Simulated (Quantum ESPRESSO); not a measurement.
Computed results, one entry a study. Some values are withheld and marked by numbers in brackets.

**Monolayer T-CdBr2: surface electronic structure**

The cell holds 3 atoms: 2 Br and 1 Cd. Cell: a = 3.950 Å, b = 3.950 Å, c = 18.112 Å, α = 90.0°, β = 90.0°, γ = 120.0°. It derives from CdBr2. How the cell was made: sheets cut from a layered crystal; 1 sheet; biaxial strain (%): 0.; then relaxed. Regions: L1, 1 atom (1 Br); L2, 1 atom (1 Cd); L3, 1 atom (1 Br). Vacuum lies along c.

```yaml
method: DFT, PBEsol, plane waves, ultrasoft GBRV pseudopotentials, scalar-relativistic
program: Quantum ESPRESSO 7.5
settings_of_one_run: cutoff 544.2 eV, 12×12×1 k-mesh, fd occupations, smearing width 0.02 eV, gbrv-pbesol-1.5, 21 bands, spectral half width 0.1 eV, supercell matrix ([1, 0, 0], [0, 1, 0], [0, 0, 1]), primitive lattice ([3.95, 0.0, 0.0], [-1.975, 3.420799, 0.0], [0.0, 0.0, 18.111666]) Å, weights of the smooth orbitals' plane-wave coefficients, renormalised
notes: Spin–orbit coupling is left out, which matters for the heavy atoms here. The affinity uses the Kohn–Sham gap, which is too small, so the true affinity is lower and the true ionisation potential usually higher.
ionisation_potential: 7.15 eV
electron_affinity_kohn_sham: [1]
```

**Question.** What are the withheld values?

[1] electron affinity (Kohn–Sham) (CdBr2): 3.82 eV. The valence top of monolayer T-CdBr2 lies 7.15 eV below the vacuum and the lowest empty level 3.82 eV.

Wall times in the study that this comes from, which may hold more runs than are used here (CdBr2, 3 atoms, cutoff 544.2 eV), on shared hosts:

| program | run | level | k-mesh | hardware | wall time |
| --- | --- | --- | --- | --- | --- |
| Quantum ESPRESSO's pw.x | relaxation of atoms | PBEsol+D3(BJ) | 6×6×1 | 4 MPI ranks of Arm Neoverse V1 | 51 s |
| Quantum ESPRESSO's pw.x | SCF | PBEsol | 12×12×1 | 4 MPI ranks of Arm Neoverse V1 | 43 s |
| Quantum ESPRESSO's pp.x and average.x | post-processing | PBEsol | 12×12×1 | 1 thread of Arm Neoverse V1 | 2.2 s |
| Quantum ESPRESSO's pw.x | bands at fixed density | PBEsol | – | 4 MPI ranks of Arm Neoverse V1 | 79 s |

Each time is that of one step. Some steps read the files of earlier runs, which need not all be listed here.

[Logs are printed without paths, hosts, clocks, repeated set-up lines and the standing remarks that a program may print on its own settings, such as how far it seeks lower states.]

[Hosts, paths, dates, database ids (printed as entryN), source tags and the programs' standing remarks are cut or masked in the printed files.]

[Maps of the electrostatic potential energy from the unnamed code leave out the sawtooth potential of an applied field or a dipole correction, so their vacuum need not be flat; work functions include it.]
